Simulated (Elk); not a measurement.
# TiTe2: convergence and level of theory in optics, part 2 of 2

Aim: to see which settings the spectrum of TiTe2 depends on, and what each costs.

Elk 11.2.3 (patched build); DFT, LDA, all-electron APW+lo, Dirac cores, scalar-relativistic bands, independent-particle optical response without local fields.

So far. Step 2 (Ground state): There are states at the Fermi level within the smearing, so the occupations stay smeared and the carriers get a Drude term. Step 5 (Functional PBE): The Drude plasma energy along the first axis goes from 2.78 to 2.76 eV, at 1.4 times the base run's time with the bands' step included (this step alone took 1.7 s, against 1.6 s).

## (7) Ground state with TB-mBJ and spin-orbit coupling

This step: DFT, mBJ, all-electron APW+lo, Dirac cores, scalar-relativistic bands with second-variational spin-orbit coupling, ground state (Elk 11.2.3 (patched build)).

elk.in reads:

```
tasks
  1
  120

xctype
  100 208 12

metagga
  .true.

nempty
  9

lorbcnd
  .true.

rgkmax
  7.0

spinorb
  .true.

cmagz
  .true.

swidth
  0.0018375

maxscl
  100

epsengy
  1e-05

sppath
  './'

avec
  7.137495572718 0.000000000000 0.000000000000
  -3.568747786359 6.181252485373 0.000000000000
  0.000000000000 0.000000000000 12.279440357818

atoms
  2
  'Te.in'
  2
  0.333333333333 0.666666666667 0.737200000000   0.000 0.000 0.000
  0.666666666667 0.333333333333 0.262800000000   0.000 0.000 0.000
  'Ti.in'
  1
  0.000000000000 0.000000000000 0.000000000000   0.000 0.000 0.000

ngridk
  9 9 4
```

Run with:

```
$ OMP_NUM_THREADS=4 elk
```

Numbers of over 12 decimals in the logs are rounded to 6 here.

What it wrote:

```text
Tran-Blaha '09 constant c :    1.214291679

┌─────────────────┐
│ Loop number : 2 │
└─────────────────┘

Energies :
 Fermi                       :     0.421182
 sum of occupied eigenvalues :     -8734.2565523997
 electron kinetic            :      15261.230024540
 core electron kinetic       :      14867.560449420
 Coulomb                     :     -29291.031649082
 Coulomb potential           :     -23487.915363389
 nuclear-nuclear             :     -1417.5464800083
 electron-nuclear            :     -32285.670795373
 Hartree                     :      4412.1856262989
 Madelung                    :     -17547.073967388
 xc potential                :     -507.57121354088
 xc effective B-field        :    -0.14616214402162E-07
 external B-field            :      0.000000
 exchange                    :      0.000000
 correlation                 :      0.000000
 electron entropic           :    -0.26270693662159E-08
 total energy                :     -14029.801624545
 (external B-field energy excluded from total)

Density of states at Fermi energy :   0.5456906976E-04
 (states/Hartree/unit cell)

Estimated indirect band gap :   0.4697081342E-01
 from k-point 1 to k-point 36
Estimated direct band gap   :   0.1060880363
 at k-point 16

Charges :
 core                        :    82.00000000
 valence                     :    44.00000000
 interstitial                :    6.176629611
 muffin-tins (core leakage)
  species : 1 (Te)
   atom 1                    :    50.73822982     (  0.3639809450E-03)
   atom 2                    :    50.73822982     (  0.3639809450E-03)
  species : 2 (Ti)
   atom 1                    :    18.34691074     ( -0.2348077999E-07)
 total in muffin-tins        :    119.8233704
 total calculated charge     :    125.9986615
 total charge                :    126.0000000
 error                       :   0.1338530670E-02

Moments :
 interstitial                :   0.1050371324E-23
 muffin-tins
  species : 1 (Te)
   atom 1                    :   0.2246087759E-19
   atom 2                    :   0.2246087759E-19
  species : 2 (Ti)
   atom 1                    :   0.3476829051E-23
 total in muffin-tins        :   0.4492523201E-19
 total moment                :   0.4492628238E-19

Tran-Blaha '09 constant c :    1.214213977

RMS change in Kohn-Sham potential (target) :    242.9828277     (   1000000.000    )
Absolute change in total energy (target)   :    21.43311588     (  0.1000000000E-04)

[... 57 loops left out ...]

┌──────────────────┐
│ Loop number : 60 │
└──────────────────┘

Energies :
 Fermi                       :     0.301851
 sum of occupied eigenvalues :     -8767.6025920347
 electron kinetic            :      15246.255356528
 core electron kinetic       :      14850.253972034
 Coulomb                     :     -29299.584070280
 Coulomb potential           :     -23483.325713539
 nuclear-nuclear             :     -1417.5464800083
 electron-nuclear            :     -32306.964922102
 Hartree                     :      4424.9273318303
 Madelung                    :     -17557.921213511
 xc potential                :     -530.53223500996
 xc effective B-field        :    -0.17643984838519E-07
 external B-field            :      0.000000
 exchange                    :      0.000000
 correlation                 :      0.000000
 electron entropic           :    -0.83969627020202E-07
 total energy                :     -14053.328713836
 (external B-field energy excluded from total)

Density of states at Fermi energy :   0.2366351392E-02
 (states/Hartree/unit cell)

Estimated indirect band gap :   0.3327920539E-01
 from k-point 1 to k-point 36
Estimated direct band gap   :   0.7467473372E-01
 at k-point 1

Charges :
 core                        :    82.00000000
 valence                     :    44.00000000
 interstitial                :    5.800492993
 muffin-tins (core leakage)
  species : 1 (Te)
   atom 1                    :    50.64766358     (  0.3791547169E-03)
   atom 2                    :    50.64766358     (  0.3791547169E-03)
  species : 2 (Ti)
   atom 1                    :    18.90417986     ( -0.2362436646E-07)
 total in muffin-tins        :    120.1995070
 total calculated charge     :    125.9982195
 total charge                :    126.0000000
 error                       :   0.1780509944E-02

Moments :
 interstitial                :   0.2572136733E-21
 muffin-tins
  species : 1 (Te)
   atom 1                    :   0.1277229208E-19
   atom 2                    :   0.1277229208E-19
  species : 2 (Ti)
   atom 1                    :   0.1168165009E-22
 total in muffin-tins        :   0.2555626581E-19
 total moment                :   0.2581347949E-19

Tran-Blaha '09 constant c :    1.198778804

RMS change in Kohn-Sham potential (target) :    37.41842511     (   1000000.000    )
Absolute change in total energy (target)   :    1.733833760     (  0.1000000000E-04)

┌──────────────────┐
│ Loop number : 61 │
└──────────────────┘
```

Elapsed: 23 min, on 4 threads of Arm Neoverse V1, shared host; peak memory 1.1 GiB.

The run was cut off at its time limit.

## (8) Outcome

```
Drude plasma energy, first axis : 2.78 eV
```

**Reading.** The Drude plasma energy along the first axis changes by under 1 % in “functional PBE”. Along x the bare Drude plasma energy is 2.8 eV; Re ε first rises through zero at 0.34 eV, far lower, because interband transitions screen the carriers. Im ε is 47 there, so the loss peak at that energy is weak. The carriers' damping of 0.15 eV is typed, not computed; at 0.8 eV the carriers give 5 % of Im ε along the first axis; the rest comes from the sum over bands, which at low energy also holds close bands and the noise of the mesh. Spin-orbit coupling is left out of the base run although heavy atoms are present. In the base run the sum runs over mesh points 0.24 Å⁻¹ apart with no interpolation, so peaks are partly noise of the mesh, and the Drude plasma energy, a sum over the Fermi surface, isn't converged. Besides steps told in other documents, this task had 1 step that the program refused or didn't finish and 1 step that ran out of time; those not told in a step above aren't shown.

[Machine, clock and banner lines and Python warnings are left out of the logs.]

[Logs are printed without paths, hosts, clocks, repeated set-up lines and the standing remarks that a program may print on its own settings, such as how far it seeks lower states.]

[Hosts, paths, dates, database ids (printed as entryN), source tags and the programs' standing remarks are cut or masked in the printed files.]
